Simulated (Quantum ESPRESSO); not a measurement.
# Cu3N: valence-band photoemission, part 20 of 20

What would valence photoemission of Cu3N look like, and what sets its shape?

Quantum ESPRESSO 7.5; DFT, PBEsol, plane waves, ultrasoft GBRV pseudopotentials, scalar-relativistic (the session's first sound run).

So far. Step 10 (With LDA: self-consistent run): The run ends at a pressure of -7.97 GPa. Step 14 (A coarser DOS mesh: self-consistent run): The run ends at a pressure of -4.01 GPa.

The database entry behind the starting cell differs from later determinations by our own check (0.1 to 0.3 % short, probably kX units), so it need not match the best structure at ambient conditions.

**21. Other settings: levels for the DOS**

Level of this step: DFT, PBEsol, plane waves, ultrasoft GBRV pseudopotentials, scalar-relativistic; changed: smearing = "gauss", degauss = 0.00073, ecutwfc = 24 (Quantum ESPRESSO).

The levels for the density of states are solved on the fixed potential, without another SCF cycle.

Contents of nscf.in:

```
&control
  calculation = 'nscf'
  prefix = 'pes'
  outdir = './tmp'
  pseudo_dir = './pp'
  verbosity = 'high'
/
&system
  ibrav = 0
  nat = 4
  ntyp = 3
  ecutwfc = 24.0
  ecutrho = 120.0
  occupations = 'smearing'
  nbnd = 44
  smearing = 'gauss'
  degauss = 0.00073
  nspin = 2
  starting_magnetization(1) = 0.032
  starting_magnetization(2) = -0.032
/
&electrons
  conv_thr = 2.4e-08
  mixing_beta = 0.3
  electron_maxstep = 120
  diago_full_acc = .true.
/
ATOMIC_SPECIES
Cu 63.5460 cu_pbesol_v1.2.uspp.F.UPF
Cu1 63.5460 cu_pbesol_v1.2.uspp.F.UPF
N 14.0070 n_pbesol_v1.2.uspp.F.UPF
CELL_PARAMETERS angstrom
 3.807000000 0.000000000 0.000000000
 0.000000000 3.807000000 0.000000000
 0.000000000 0.000000000 3.807000000
ATOMIC_POSITIONS crystal
Cu 0.000000000 0.000000000 0.500000000
Cu1 0.000000000 0.500000000 0.000000000
Cu 0.500000000 0.000000000 0.000000000
N 0.000000000 0.000000000 0.000000000
K_POINTS automatic
10 10 10 0 0 0
```

On the command line:

```console
$ OMP_NUM_THREADS=1 mpirun -n 4 pw.x -nk 4 -in nscf.in > nscf.out
```

The program printed:

```text
[banner, memory and clock lines left out]
Program PWSCF v.7.5 starts

          URL

     Atomic positions and unit cell read from directory:
     ./tmp/pes.save/

     Message from routine setup:
     using ibrav=0 with symmetry is DISCOURAGED, use correct ibrav instead

     G-vector sticks info

     bravais-lattice index     =            0
     lattice parameter (alat)  =       7.1942  a.u.
     unit-cell volume          =     372.3447 (a.u.)^3
     number of atoms/cell      =            4
     number of atomic types    =            3
     number of electrons       =        62.00
     number of Kohn-Sham states=           44
     kinetic-energy cutoff     =      24.0000  Ry
     charge density cutoff     =     120.0000  Ry
     Exchange-correlation= SLA  PW   PSX  PSC
                           (   1   4  10   8   0   0   0)

     celldm(1)=   7.194187  celldm(2)=   0.000000  celldm(3)=   0.000000
     celldm(4)=   0.000000  celldm(5)=   0.000000  celldm(6)=   0.000000

     crystal axes: (cart. coord. in units of alat)
               a(1) = (   1.000000   0.000000   0.000000 )
               a(2) = (   0.000000   1.000000   0.000000 )
               a(3) = (   0.000000   0.000000   1.000000 )

     reciprocal axes: (cart. coord. in units 2 pi/alat)
               b(1) = (  1.000000  0.000000  0.000000 )
               b(2) = (  0.000000  1.000000  0.000000 )
               b(3) = (  0.000000  0.000000  1.000000 )

     PseudoPot. # 1 for Cu read from file:
     ./pp/cu_pbesol_v1.2.uspp.F.UPF
     Pseudo is Ultrasoft + core correction, Zval = 19.0
     Generated by new atomic code, or converted to UPF format
     Using radial grid of  867 points,  6 beta functions with:
                l(1) =   0
                l(2) =   0
                l(3) =   1
                l(4) =   1
                l(5) =   2
                l(6) =   2
     Q(r) pseudized with  8 coefficients,  rinner =    1.150   1.150   1.150
                                                       1.150   1.150

     PseudoPot. # 2 for Cu read from file:
     ./pp/cu_pbesol_v1.2.uspp.F.UPF
     Pseudo is Ultrasoft + core correction, Zval = 19.0
     Generated by new atomic code, or converted to UPF format
     Using radial grid of  867 points,  6 beta functions with:
                l(1) =   0
                l(2) =   0
                l(3) =   1
                l(4) =   1
                l(5) =   2
                l(6) =   2
     Q(r) pseudized with  8 coefficients,  rinner =    1.150   1.150   1.150
                                                       1.150   1.150

     PseudoPot. # 3 for N  read from file:
     ./pp/n_pbesol_v1.2.uspp.F.UPF
     Pseudo is Ultrasoft + core correction, Zval =  5.0
     Generated by new atomic code, or converted to UPF format
     Using radial grid of  729 points,  4 beta functions with:
                l(1) =   0
                l(2) =   0
                l(3) =   1
                l(4) =   1
     Q(r) pseudized with  8 coefficients,  rinner =    0.900   0.900   0.900

     atomic species   valence    mass     pseudopotential
     Cu               19.00    63.54600     Cu( 1.00)
     Cu1              19.00    63.54600     Cu( 1.00)
     N                 5.00    14.00700     N ( 1.00)

     Starting magnetic structure
     atomic species   magnetization
     Cu              0.032
     Cu1            -0.032
     N               0.000

     16 Sym. Ops., with inversion, found

                                    s                        frac. trans.

      isym =  1     identity

 cryst.   s( 1) = (     1          0          0      )
                  (     0          1          0      )
                  (     0          0          1      )

 cart.    s( 1) = (  1.0000000  0.0000000  0.0000000 )
                  (  0.0000000  1.0000000  0.0000000 )
                  (  0.0000000  0.0000000  1.0000000 )

      isym =  2     180 deg rotation - cart. axis [0,0,1]

 cryst.   s( 2) = (    -1          0          0      )
                  (     0         -1          0      )
                  (     0          0          1      )

 cart.    s( 2) = ( -1.0000000  0.0000000  0.0000000 )
                  (  0.0000000 -1.0000000  0.0000000 )
                  (  0.0000000  0.0000000  1.0000000 )

      isym =  3     180 deg rotation - cart. axis [0,1,0]

 cryst.   s( 3) = (    -1          0          0      )
                  (     0          1          0      )
                  (     0          0         -1      )

 cart.    s( 3) = ( -1.0000000  0.0000000  0.0000000 )
                  (  0.0000000  1.0000000  0.0000000 )
                  (  0.0000000  0.0000000 -1.0000000 )

      isym =  4     180 deg rotation - cart. axis [1,0,0]

 cryst.   s( 4) = (     1          0          0      )
                  (     0         -1          0      )
                  (     0          0         -1      )

 cart.    s( 4) = (  1.0000000  0.0000000  0.0000000 )
                  (  0.0000000 -1.0000000  0.0000000 )
                  (  0.0000000  0.0000000 -1.0000000 )

      isym =  5     180 deg rotation - cart. axis [1,0,1]

 cryst.   s( 5) = (     0          0          1      )
[...]
cart.    s( 5) = (  0.0000000  0.0000000  1.0000000 )
[...]
isym =  6     180 deg rotation - cart. axis [-1,0,1]

 cryst.   s( 6) = (     0          0         -1      )
[...]
cart.    s( 6) = (  0.0000000  0.0000000 -1.0000000 )
[...]
isym =  7      90 deg rotation - cart. axis [0,1,0]

 cryst.   s( 7) = (     0          0         -1      )
[...]
cart.    s( 7) = (  0.0000000  0.0000000  1.0000000 )
[...]
isym =  8      90 deg rotation - cart. axis [0,-1,0]

 cryst.   s( 8) = (     0          0          1      )
[...]
cart.    s( 8) = (  0.0000000  0.0000000 -1.0000000 )
[...]
isym =  9     inversion

 cryst.   s( 9) = (    -1          0          0      )
[...]
cart.    s( 9) = ( -1.0000000  0.0000000  0.0000000 )
[...]
isym = 10     inv. 180 deg rotation - cart. axis [0,0,1]

 cryst.   s(10) = (     1          0          0      )
[...]
cart.    s(10) = (  1.0000000  0.0000000  0.0000000 )
[...]
isym = 11     inv. 180 deg rotation - cart. axis [0,1,0]

 cryst.   s(11) = (     1          0          0      )
[...]
cart.    s(11) = (  1.0000000  0.0000000  0.0000000 )
[...]
isym = 12     inv. 180 deg rotation - cart. axis [1,0,0]

 cryst.   s(12) = (    -1          0          0      )
[...]
-102.6661-102.6644-102.6395 -60.1907 -60.1854 -60.1854 -59.9249 -59.8860
[...]
24.8646  26.8845  27.6711  28.3624

     occupation numbers
[...]
0.0000   0.0000   0.0000   0.0000

          k = 0.0000 0.0000-0.5000 (   756 PWs)   bands (ev):

  -102.7170-102.6803-102.6413 -60.2559 -60.2559 -60.2045 -59.9559 -59.9362
[...]
24.1753  27.1100  28.3466  28.3468

     occupation numbers
[...]
0.0000   0.0000   0.0000   0.0000

          k = 0.0000 0.1000 0.1000 (   746 PWs)   bands (ev):

  -102.6870-102.6810-102.6633 -60.2267 -60.2177 -60.2102 -59.9503 -59.9324
[...]
23.8569  25.9086  26.4319  27.1422

     occupation numbers
[...]
0.0000   0.0000   0.0000   0.0000

          k = 0.0000 0.1000 0.2000 (   746 PWs)   bands (ev):

  -102.6838-102.6740-102.6608 -60.2274 -60.2171 -60.2058 -59.9439 -59.9369
[...]
24.4548  25.9506  26.8882  28.1284

     occupation numbers
[...]
0.0000   0.0000   0.0000   0.0000

          k = 0.0000 0.1000 0.3000 (   739 PWs)   bands (ev):

  -102.6792-102.6616-102.6485 -60.2109 -60.2080 -60.1685 -59.9378 -59.9115
[...]
occupation numbers
[...]
k = 0.0000 0.1000 0.4000 (   744 PWs)   bands (ev):

  -102.6775-102.6683-102.6551 -60.2139 -60.2073 -60.1900 -59.9359 -59.9162
[...]
occupation numbers
[...]
k = 0.0000 0.1000-0.5000 (   750 PWs)   bands (ev):

  -102.6826-102.6742-102.6652 -60.2290 -60.2080 -60.1938 -59.9462 -59.9316
[...]
occupation numbers
[...]
k = 0.0000 0.2000 0.2000 (   738 PWs)   bands (ev):

  -102.6833-102.6625-102.6439 -60.2102 -60.1986 -60.1767 -59.9599 -59.8952
[...]
occupation numbers
[...]
k = 0.0000 0.2000 0.3000 (   741 PWs)   bands (ev):

  -102.6729-102.6657-102.6587 -60.2257 -60.2075 -60.1609 -59.9372 -59.9153
[...]
occupation numbers
[...]
k = 0.0000 0.2000 0.4000 (   744 PWs)   bands (ev):

  -102.6748-102.6689-102.6620 -60.2336 -60.2092 -60.1639 -59.9518 -59.9223
[...]
occupation numbers
[...]
k = 0.0000 0.2000-0.5000 (   740 PWs)   bands (ev):

  -102.6807-102.6638-102.6464 -60.2141 -60.2085 -60.1634 -59.9282 -59.9121
[...]
occupation numbers
[...]
k = 0.0000 0.3000 0.3000 (   744 PWs)   bands (ev):

  -102.6782-102.6714-102.6571 -60.2397 -60.2192 -60.1560 -59.9553 -59.9369
[...]
occupation numbers
[...]
k = 0.0000 0.3000 0.4000 (   743 PWs)   bands (ev):

[...]
k = 0.0000 0.3000-0.5000 (   740 PWs)   bands (ev):

[...]
k = 0.0000 0.4000 0.4000 (   736 PWs)   bands (ev):

[...]
k = 0.0000 0.4000-0.5000 (   744 PWs)   bands (ev):

[...]
k = 0.0000-0.5000-0.5000 (   720 PWs)   bands (ev):

[...]
k = 0.1000 0.1000 0.1000 (   742 PWs)   bands (ev):

[...]
k = 0.1000 0.1000-0.5000 (   740 PWs)   bands (ev):

[...]
k = 0.1000 0.2000-0.5000 (   740 PWs)   bands (ev):

[...]
k = 0.1000 0.3000-0.5000 (   732 PWs)   bands (ev):

[...]
k = 0.1000 0.4000-0.5000 (   738 PWs)   bands (ev):

[...]
k = 0.1000-0.5000-0.5000 (   744 PWs)   bands (ev):

[...]
k = 0.2000 0.2000-0.5000 (   746 PWs)   bands (ev):

[...]
k = 0.2000 0.3000-0.5000 (   740 PWs)   bands (ev):

[...]
k = 0.2000 0.4000-0.5000 (   734 PWs)   bands (ev):

[...]
k = 0.2000-0.5000-0.5000 (   732 PWs)   bands (ev):

[...]
k = 0.3000 0.3000-0.5000 (   740 PWs)   bands (ev):

[...]
k = 0.3000 0.4000-0.5000 (   728 PWs)   bands (ev):

[...]
k = 0.3000-0.5000-0.5000 (   732 PWs)   bands (ev):

[...]
k = 0.4000 0.4000-0.5000 (   718 PWs)   bands (ev):

[...]
k = 0.4000-0.5000-0.5000 (   716 PWs)   bands (ev):

[...]
k =-0.5000-0.5000-0.5000 (   720 PWs)   bands (ev):

[...]
k = 0.0000-0.5000 0.0000 (   756 PWs)   bands (ev):

[...]
[... cut ...]
  1.0000   1.0000   1.0000
[...]
k = 0.0000 0.4000-0.5000 (   744 PWs)   bands (ev):

[...]
k = 0.0000-0.5000-0.5000 (   720 PWs)   bands (ev):

[...]
k = 0.1000 0.1000-0.5000 (   740 PWs)   bands (ev):

[...]
k = 0.1000 0.2000 0.3000 (   742 PWs)   bands (ev):

[...]
k = 0.1000 0.2000 0.4000 (   746 PWs)   bands (ev):

[...]
k = 0.1000 0.2000-0.5000 (   740 PWs)   bands (ev):

[...]
k = 0.1000 0.3000 0.3000 (   742 PWs)   bands (ev):

[...]
k = 0.1000 0.3000 0.4000 (   747 PWs)   bands (ev):

[...]
occupation numbers
[...]
k = 0.1000 0.3000-0.5000 (   732 PWs)   bands (ev):

  -102.6556-102.6533-102.6521 -60.2265 -60.1787 -60.1174 -59.9343 -59.9137
[...]
occupation numbers
[...]
k = 0.1000 0.4000 0.4000 (   734 PWs)   bands (ev):

  -102.6617-102.6566-102.6491 -60.2459 -60.1811 -60.1111 -59.9385 -59.9347
[...]
occupation numbers
[...]
k = 0.1000 0.4000-0.5000 (   738 PWs)   bands (ev):

  -102.6656-102.6588-102.6544 -60.2541 -60.1958 -60.1121 -59.9552 -59.9333
[...]
occupation numbers
[...]
k = 0.1000-0.5000-0.5000 (   744 PWs)   bands (ev):

  -102.6677-102.6657-102.6656 -60.2656 -60.2118 -60.1197 -59.9597 -59.9501
[...]
24.2244  24.3775  27.0502  27.1221

     occupation numbers
[...]
0.0000   0.0000   0.0000   0.0000

          k = 0.2000 0.2000 0.2000 (   736 PWs)   bands (ev):

  -102.6732-102.6731-102.6368 -60.2304 -60.1758 -60.1758 -59.9300 -59.9300
[...]
24.7327  25.3853  27.4816  27.4817

     occupation numbers
[...]
0.0000   0.0000   0.0000   0.0000

          k = 0.2000 0.2000 0.3000 (   742 PWs)   bands (ev):

  -102.6719-102.6654-102.6608 -60.2626 -60.1693 -60.1629 -59.9674 -59.9460
[...]
24.5180  25.6379  27.5894  28.0270

     occupation numbers
[...]
0.0000   0.0000   0.0000   0.0000

          k = 0.2000 0.2000 0.4000 (   749 PWs)   bands (ev):

  -102.6801-102.6721-102.6698 -60.2629 -60.1857 -60.1852 -59.9721 -59.9600
[...]
23.7764  25.8993  26.9393  28.4847

     occupation numbers
     1.0000   1.0000   1.0000   1.0000   1.0000   1.0000   1.0000   1.0000
     1.0000   1.0000   1.0000   1.0000   1.0000   1.0000   1.0000   1.0000
     1.0000   1.0000   1.0000   1.0000   1.0000   1.0000   1.0000   1.0000
     1.0000   1.0000   1.0000   1.0000   1.0000   1.0000   1.0000   0.0000
     0.0000   0.0000   0.0000   0.0000   0.0000   0.0000   0.0000   0.0000
     0.0000   0.0000   0.0000   0.0000

          k = 0.2000 0.2000-0.5000 (   746 PWs)   bands (ev):

  -102.6735-102.6693-102.6656 -60.2484 -60.1891 -60.1790 -59.9649 -59.9468
   -59.9198 -59.8991 -59.8987 -59.8645  -5.5090   3.2889   4.3525   4.3526
     7.3754   7.4894   7.6378   7.6871   7.6884   7.9294   7.9932   8.1732
     8.2603   8.3273   8.4165   8.5650   8.7096   9.3599  10.0953  13.237
```

It took 16 s on 4 MPI ranks of Intel Xeon Platinum 8488C (Sapphire Rapids), shared host.

The run finished with changed settings (smearing = "gauss", degauss = 0.00073 and ecutwfc = 24); it serves as a test.

**22. Outcome**

```json
{"least gap on the mesh and the path": "0.11 eV", "strongest listed peak within 13 eV of the zero, at 1486.7 eV": "2.3 eV binding, mostly Cu 3d", "strongest listed peak within 13 eV of the zero, at 21.2 eV": "2.3 eV binding, mostly Cu 3d", "Cu 3d centre of the filled part": "-2.86 eV (9.4 states an atom)", "PBEsol": "gap 0.11 eV, highest Al Kα peak within 13 eV at 2.3 eV (Cu 3d)", "+U": "gap 0.64 eV, highest Al Kα peak within 13 eV at 3.4 eV (Cu 3d)", "LDA": "gap 0.17 eV, highest Al Kα peak within 13 eV at 2.3 eV (Cu 3d)", "coarse-dos": "gap 0.11 eV on a coarse mesh, an upper bound, highest Al Kα peak within 13 eV at 2.3 eV (Cu 3d)"}
```

In words: Cu3N is an insulator or semiconductor at the base level (gap 0.11 eV), and its valence spectrum changes with photon energy as the shells' cross sections do. At 21.2 eV the valence spectrum has its highest listed peaks within 10.8 eV at 2.3 eV (Cu 3d), 3.2 eV (Cu 3d), 6.4 eV (N 2p), 7.1 eV (N 2p) and 7.6 eV (N 2p). At 1486.7 eV the valence spectrum has its highest listed peaks within 13 eV at 1.2 eV (Cu 3d), 2.3 eV (Cu 3d) and 3.2 eV (Cu 3d). The shell named is the one with most of the intensity, cross sections included, not always the one with most states there. In the main run, from 1486.7 eV towards hard X-rays the Cu 4s share grows by 34 points, as its cross section falls more slowly with photon energy than those of the shells it gains on. With Hubbard U added, the gap moves from 0.11 to 0.64 eV. With Hubbard U added, the gap on the path moves from 0.11 to 0.64 eV. With LDA, the gap moves from 0.11 to 0.17 eV. With LDA, the gap on the path moves from 0.11 to 0.17 eV. At 21.2 eV the area is led by N 2p (57 %), at 8047.8 eV by Cu 3d (44 %). These are Kohn–Sham levels; self-energy shifts and satellites are missing. Each run has its own recipe for the spectra (widths, photon energies, in some runs the light), so peak heights and places can differ between runs for that reason too. Semilocal Kohn–Sham gaps are too small as a rule. Runs of this task that aren't shown: a run on the same cell and settings as one shown (Quantum ESPRESSO).

[Logs are printed without paths, hosts, clocks, repeated set-up lines and the standing remarks that a program may print on its own settings, such as how far it seeks lower states.]

[Hosts, paths, dates, database ids (printed as entryN), source tags and the programs' standing remarks are cut or masked in the printed files.]

[Maps of the electrostatic potential energy from the unnamed code leave out the sawtooth potential of an applied field or a dipole correction, so their vacuum need not be flat; work functions include it.]

[Peak lists hold at most the 14 tallest peaks of each spectrum; further lines can be left out.]
